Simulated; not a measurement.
# Optical spectrum of Sn2SO (model structure), level by level, part 2 of 2

Aim: to see which settings the spectrum of Sn2SO (model structure) depends on, and what each costs. The structure is a model built here, which may or may not match a known phase.

DFT, PBE, plane-wave PAW, default files, scalar-relativistic, independent-particle optical response without local fields.

So far. Step 4 (Spin-orbit coupling): The static polarisability goes from 3.32 to 3.34 Å, the least direct gap goes from 1.94 to 1.93 eV, the onset goes from 2.02 to 1.99 eV and the strongest peak, at 4.27 eV before, now lies at 3.59 eV (another peak of like height takes the lead), at 6.7 times the base run's time.

### 7. Coarser mesh, 6×6×1

The spectrum is a sum over the zone, so the mesh is the first thing to converge.

Input file input.yaml:

```yaml
crystal:
  lattice:
    - [4.7658338986, 0.0, 0.0]
    - [0.0, 3.6365441154, 0.0]
    - [0.0, 0.0, 17.74]
  atoms:
    - { symbol: Sn, position: [-0.1188911613, 0.0, 0.577194914] }
    - { symbol: Sn, position: [0.5161833152, 0.5, 0.422805086] }
    - { symbol: S, position: [0.1362956715, 0.0, 0.4474621789] }
    - { symbol: O, position: [0.6646121746, 0.5, 0.5378231561] }
kpoints:
  mp_grid: { grid: [6, 7, 1] }
scf:
  occupations: { method: fixed }
hamiltonian:
  xc: pbe
  pseudopotentials: { kind: paw }
output:
  optics:
    e_range: [0, 12]
    de: 0.05
    sigma: 0.15
    nscf_kmesh: { grid: [6, 6, 1] }
    bands: { spectra_wanted_up_to: 12 }
```

Run with:

```
dft run input.yaml --threads 4 --pin off --max-ram 8192MiB --backend cpu --events-out ev --progress --plain --runs-dir out
```

Numbers of over 12 decimals in the logs are rounded to 6 here.

Output:

```text
[...]
Crystal: 4 atoms, lattice volume = 307.455 Å³
Basis set: ecut = 420 eV, 5941 PW (Γ)
Bands: 24, of which v1, the nominal top of the filled ones, is band 20 counted from 1 (19 counted from 0)
[...]
k-points: 16 of 42 (time reversal used)
[...]
SCF 1 converged in 11 iterations: F = -13518.361359 eV  dr2 = 4.09e-12
[...]
SCF converged after 11 iterations
Free energy (F): -13518.361359 eV
[...]
Fermi energy:    -1.620913 eV
[...]
(head of the table of spectra)
# eps_inf(xx yy zz) = 3.351686 3.419175 2.536025
# eps_inf_bands = all
# eps_inf_summed_bands(xx yy zz) = 3.302591 3.371775 2.487042
# eps_inf_completed(xx yy zz) = 3.351686 3.419175 2.536025
# k_sum = mesh_cells
# eps2_relative_error = 0.0010
# eps_inf_relative_error = 0.0040
# f_sum_n_eff(xx yy zz) = 17.927089 18.287787 18.018648 of n_electrons = 40.000000
# f_sum_n_eff_momentum_only(xx yy zz) = 16.991006 17.349796 17.104390
# n_bands = 65
# n_bands_set_by = photon_energy
# valid_up_to_ev = 16.693049
# evaluated_top_ev = 40.050000
# all_electron_strengths = true
# band_completion = completed
# lanczos_steps = 9
# wanted_up_to_ev = 12.000000
# change_inside_cells = 0.0010 (estimated)
```

It took 32 s on 4 threads of Intel Xeon Platinum 8488C (Sapphire Rapids), shared host; peak memory 1.2 GiB; 2 min of CPU time.

Numbers from this step:

```
static polarisability along x                         : 3.320 Å
onset (0.5 % absorbance, or the direct gap if higher) : 2.019 eV
strongest absorbance peak                             : 4.267 eV
peak absorbance                                       : 15.22 %
least direct gap on the mesh                          : 1.941 eV
bands summed                                          : 65
spectra valid up to                                   : 16.69 eV
program's estimate of the k-sum error in Im epsilon   : 0.1 %
electrons in the f-sum                                : 17.93
```

The absorbance of the free sheet, E ∥ x has structure finer than the step of the table below, so its rows give means over 0.25 eV, whole bins alone (the curve runs from 0 to 12 eV). Peaks (eV: height): base run 3.600: 15.0, 4.250: 15.2, 5.150: 13.3, 6.200: 9.75, 7.600: 7.29, 10.800: 6.55; coarser mesh, 6×6×1 3.600: 14.9, 4.250: 15.2, 5.150: 13.3, 6.200: 9.75, 7.600: 7.29, 10.800: 6.55.

The runs together, line E ∥ x. The absorbance of the free sheet, E ∥ x by photon energy; means over each step:

| photon energy (eV) | base run (%) | coarser mesh, 6×6×1 (%) |
| --- | --- | --- |
| 1.50 | 0 | 0 |
| 1.75 | 0.00672 | 0.00672 |
| 2.00 | 0.532 | 0.532 |
| 2.25 | 2.56 | 2.56 |
| 2.50 | 3.71 | 3.71 |
| 2.75 | 5.11 | 5.11 |
| 3.00 | 6.09 | 6.09 |
| 3.25 | 7.69 | 7.68 |
| 3.50 | 13.5 | 13.5 |
| 3.75 | 13.3 | 13.3 |
| 4.00 | 10.5 | 10.5 |
| 4.25 | 14.5 | 14.5 |
| 4.50 | 12.4 | 12.4 |
| 4.75 | 10.0 | 10.0 |
| 5.00 | 11.5 | 11.5 |
| 5.25 | 11.9 | 11.9 |
| 5.50 | 9.27 | 9.27 |
| 5.75 | 6.72 | 6.72 |
| 6.00 | 7.35 | 7.35 |
| 6.25 | 9.03 | 9.03 |
| 6.50 | 7.15 | 7.14 |
| 6.75 | 6.37 | 6.37 |
| 7.00 | 5.67 | 5.67 |
| 7.25 | 5.90 | 5.90 |
| 7.50 | 7.03 | 7.03 |
| 7.75 | 6.23 | 6.23 |
| 8.00 | 5.13 | 5.13 |
| 8.25 | 4.18 | 4.18 |
| 8.50 | 3.90 | 3.90 |
| 8.75 | 5.16 | 5.16 |
| 9.00 | 5.72 | 5.72 |
| 9.25 | 6.31 | 6.31 |
| 9.50 | 6.31 | 6.31 |
| 9.75 | 5.31 | 5.30 |
| 10.00 | 5.99 | 5.99 |
| 10.25 | 6.01 | 6.01 |
| 10.50 | 5.92 | 5.92 |
| 10.75 | 6.43 | 6.43 |
| 11.00 | 5.88 | 5.88 |
| 11.25 | 5.00 | 5.00 |
| 11.50 | 4.41 | 4.41 |
| 11.75 | 4.31 | 4.31 |

The static polarisability stays at 3.32 Å, the least direct gap stays at 1.94 eV, the onset stays at 2.02 eV and the strongest peak stays at 4.27 eV, in 26 % of the base run's time.

### 8. Functional PBEsol

Against step 3, at the same geometry, the functional changes.

This step: DFT, PBEsol, plane-wave PAW, default files, scalar-relativistic, independent-particle optical response without local fields.

input.yaml: that of step 7 with these lines changed.

```diff
@@ -15,3 +15,3 @@
 hamiltonian:
-  xc: pbe
+  xc: pbesol
   pseudopotentials: { kind: paw }
@@ -22,3 +22,3 @@
     sigma: 0.15
-    nscf_kmesh: { grid: [6, 6, 1] }
+    nscf_kmesh: { grid: [10, 14, 1] }
     bands: { spectra_wanted_up_to: 12 }
```

Total energies of two functionals don't compare.

Output:

```text
[...]
Crystal: 4 atoms, lattice volume = 307.455 Å³
Basis set: ecut = 420 eV, 5941 PW (Γ)
Bands: 24, of which v1, the nominal top of the filled ones, is band 20 counted from 1 (19 counted from 0)
[...]
k-points: 16 of 42 (time reversal used)
[...]
SCF 1 converged in 12 iterations: F = -13345.513597 eV  dr2 = 3.08e-12
[...]
SCF converged after 12 iterations
Free energy (F): -13345.513597 eV
[...]
Fermi energy:    -1.688215 eV
[...]
(head of the table of spectra)
# eps_inf(xx yy zz) = 3.436204 3.503265 2.546094
# eps_inf_bands = all
# eps_inf_summed_bands(xx yy zz) = 3.387319 3.456203 2.497398
# eps_inf_completed(xx yy zz) = 3.436204 3.503265 2.546094
# k_sum = mesh_cells
# eps2_relative_error = 0.0006
# eps_inf_relative_error = 0.0039
# f_sum_n_eff(xx yy zz) = 18.015356 18.379070 18.115574 of n_electrons = 40.000000
# f_sum_n_eff_momentum_only(xx yy zz) = 17.062014 17.427281 17.175298
# n_bands = 65
# n_bands_set_by = photon_energy
# valid_up_to_ev = 16.728831
# evaluated_top_ev = 40.000000
# all_electron_strengths = true
# band_completion = completed
# lanczos_steps = 9
# wanted_up_to_ev = 12.000000
# change_inside_cells = 0.0005 (estimated)
```

Run time: 73 s. Hardware: 4 threads; peak memory 1.5 GiB.

Read-outs, printed or worked out from the files:

| Item | Value |
| --- | --- |
| static polarisability along x | 3.439 Å |
| onset (0.5 % absorbance, or the direct gap if higher) | 1.967 eV |
| strongest absorbance peak | 3.569 eV |
| peak absorbance | 15.30 % |
| least direct gap on the mesh | 1.892 eV |
| spectra valid up to | 16.73 eV |
| program's estimate of the k-sum error in Im epsilon | 0.06 % |
| electrons in the f-sum | 18.02 |

The absorbance of the free sheet, E ∥ x has structure finer than the step of the table below, so its rows give means over 0.25 eV, whole bins alone (the curve runs from 0 to 12 eV). Peaks (eV: height): base run 3.600: 15.0, 4.250: 15.2, 5.150: 13.3, 6.200: 9.75, 7.600: 7.29, 10.800: 6.55; functional PBEsol 3.550: 15.3, 4.250: 14.8, 5.100: 13.1, 6.150: 9.79, 7.600: 7.37, 10.800: 6.64.

The runs together, line E ∥ x. The absorbance of the free sheet, E ∥ x by photon energy; means over each step:

| photon energy (eV) | base run (%) | functional PBEsol (%) |
| --- | --- | --- |
| 1.50 | 0 | 2.6e-5 |
| 1.75 | 0.00672 | 0.0208 |
| 2.00 | 0.532 | 0.916 |
| 2.25 | 2.56 | 3.07 |
| 2.50 | 3.71 | 4.01 |
| 2.75 | 5.11 | 5.65 |
| 3.00 | 6.09 | 6.24 |
| 3.25 | 7.69 | 8.43 |
| 3.50 | 13.5 | 14.3 |
| 3.75 | 13.3 | 13.0 |
| 4.00 | 10.5 | 11.2 |
| 4.25 | 14.5 | 14.3 |
| 4.50 | 12.4 | 12.0 |
| 4.75 | 10.0 | 9.85 |
| 5.00 | 11.5 | 11.8 |
| 5.25 | 11.9 | 11.0 |
| 5.50 | 9.27 | 8.85 |
| 5.75 | 6.72 | 6.58 |
| 6.00 | 7.35 | 7.86 |
| 6.25 | 9.03 | 8.72 |
| 6.50 | 7.15 | 6.94 |
| 6.75 | 6.37 | 6.21 |
| 7.00 | 5.67 | 5.58 |
| 7.25 | 5.90 | 5.80 |
| 7.50 | 7.03 | 7.03 |
| 7.75 | 6.23 | 6.43 |
| 8.00 | 5.13 | 5.26 |
| 8.25 | 4.18 | 4.30 |
| 8.50 | 3.90 | 4.12 |
| 8.75 | 5.16 | 5.33 |
| 9.00 | 5.72 | 5.55 |
| 9.25 | 6.31 | 6.36 |
| 9.50 | 6.31 | 6.28 |
| 9.75 | 5.31 | 5.46 |
| 10.00 | 5.99 | 6.04 |
| 10.25 | 6.01 | 5.88 |
| 10.50 | 5.92 | 5.87 |
| 10.75 | 6.43 | 6.49 |
| 11.00 | 5.88 | 5.80 |
| 11.25 | 5.00 | 4.96 |
| 11.50 | 4.41 | 4.34 |
| 11.75 | 4.31 | 4.21 |

The static polarisability goes from 3.32 to 3.44 Å, the least direct gap goes from 1.94 to 1.89 eV, the onset goes from 2.02 to 1.97 eV and the strongest peak goes from 4.27 to 3.57 eV, in 60 % of the base run's time.

### 9. Cost and result

Missteps, static runs and runs along another axis are left out of this table.

Times are for 4 threads of Intel Xeon Platinum 8488C (Sapphire Rapids), shared host. Results by setting:

| no. | run | strongest absorbance peak (eV) | static polarisability along x (Å) | onset (0.5 % absorbance, or the direct gap if higher) (eV) | least direct gap on the mesh (eV) | time | memory (GiB) |
| --- | --- | --- | --- | --- | --- | --- | --- |
| 1 | spectrum | 4.267 | 3.321 | 2.019 | 1.941 | 2 min | 1.5 |
| 2 | spin-orbit coupling | 3.587 | 3.342 | 1.989 | 1.929 | 13 min | 4.1 |
| 3 | functional LDA | 3.520 | 3.508 | 1.919 | 1.903 | 76 s | 1.5 |
| 4 | coarser mesh, 6×6×1 | 4.267 | 3.320 | 2.019 | 1.941 | 32 s | 1.2 |
| 5 | functional PBEsol | 3.569 | 3.439 | 1.967 | 1.892 | 73 s | 1.5 |

### 10. What came out

```yaml
static_polarisability_along_x: 3.32 Å
onset_0p5_absorbance_or_the_direct_gap_if_higher: 2.02 eV
strongest_absorbance_peak: 4.27 eV
peak_absorbance: 15.2 %
```

What this shows: The static polarisability, missteps apart, moves most in “functional LDA” (+6 %) and “functional PBEsol” (+4 %). It changes by under 1 % in “spin-orbit coupling” and “coarser mesh, 6×6×1”. In the base run the highest peak of the absorbance is 15.2 % of normally incident light, at 4.27 eV (E ∥ x, up to 12 eV). Excitons and phonon-assisted transitions are missing, and so are local fields; PBE gaps are as a rule too small, which pulls the onset down and the polarisability up. In the base run ε includes the program's bounded estimate of what the bands above those summed add. Spin-orbit coupling is left out of the base run although heavy atoms are present. In the base run the cell is 17.7 Å high, and the in-plane polarisability is (ε − 1) times that height over 4π; a run in another cell uses its own height.

[Logs are printed without paths, hosts, clocks, repeated set-up lines and the standing remarks that a program may print on its own settings, such as how far it seeks lower states.]

[Hosts, paths, dates, database ids (printed as entryN), source tags and the programs' standing remarks are cut or masked in the printed files.]
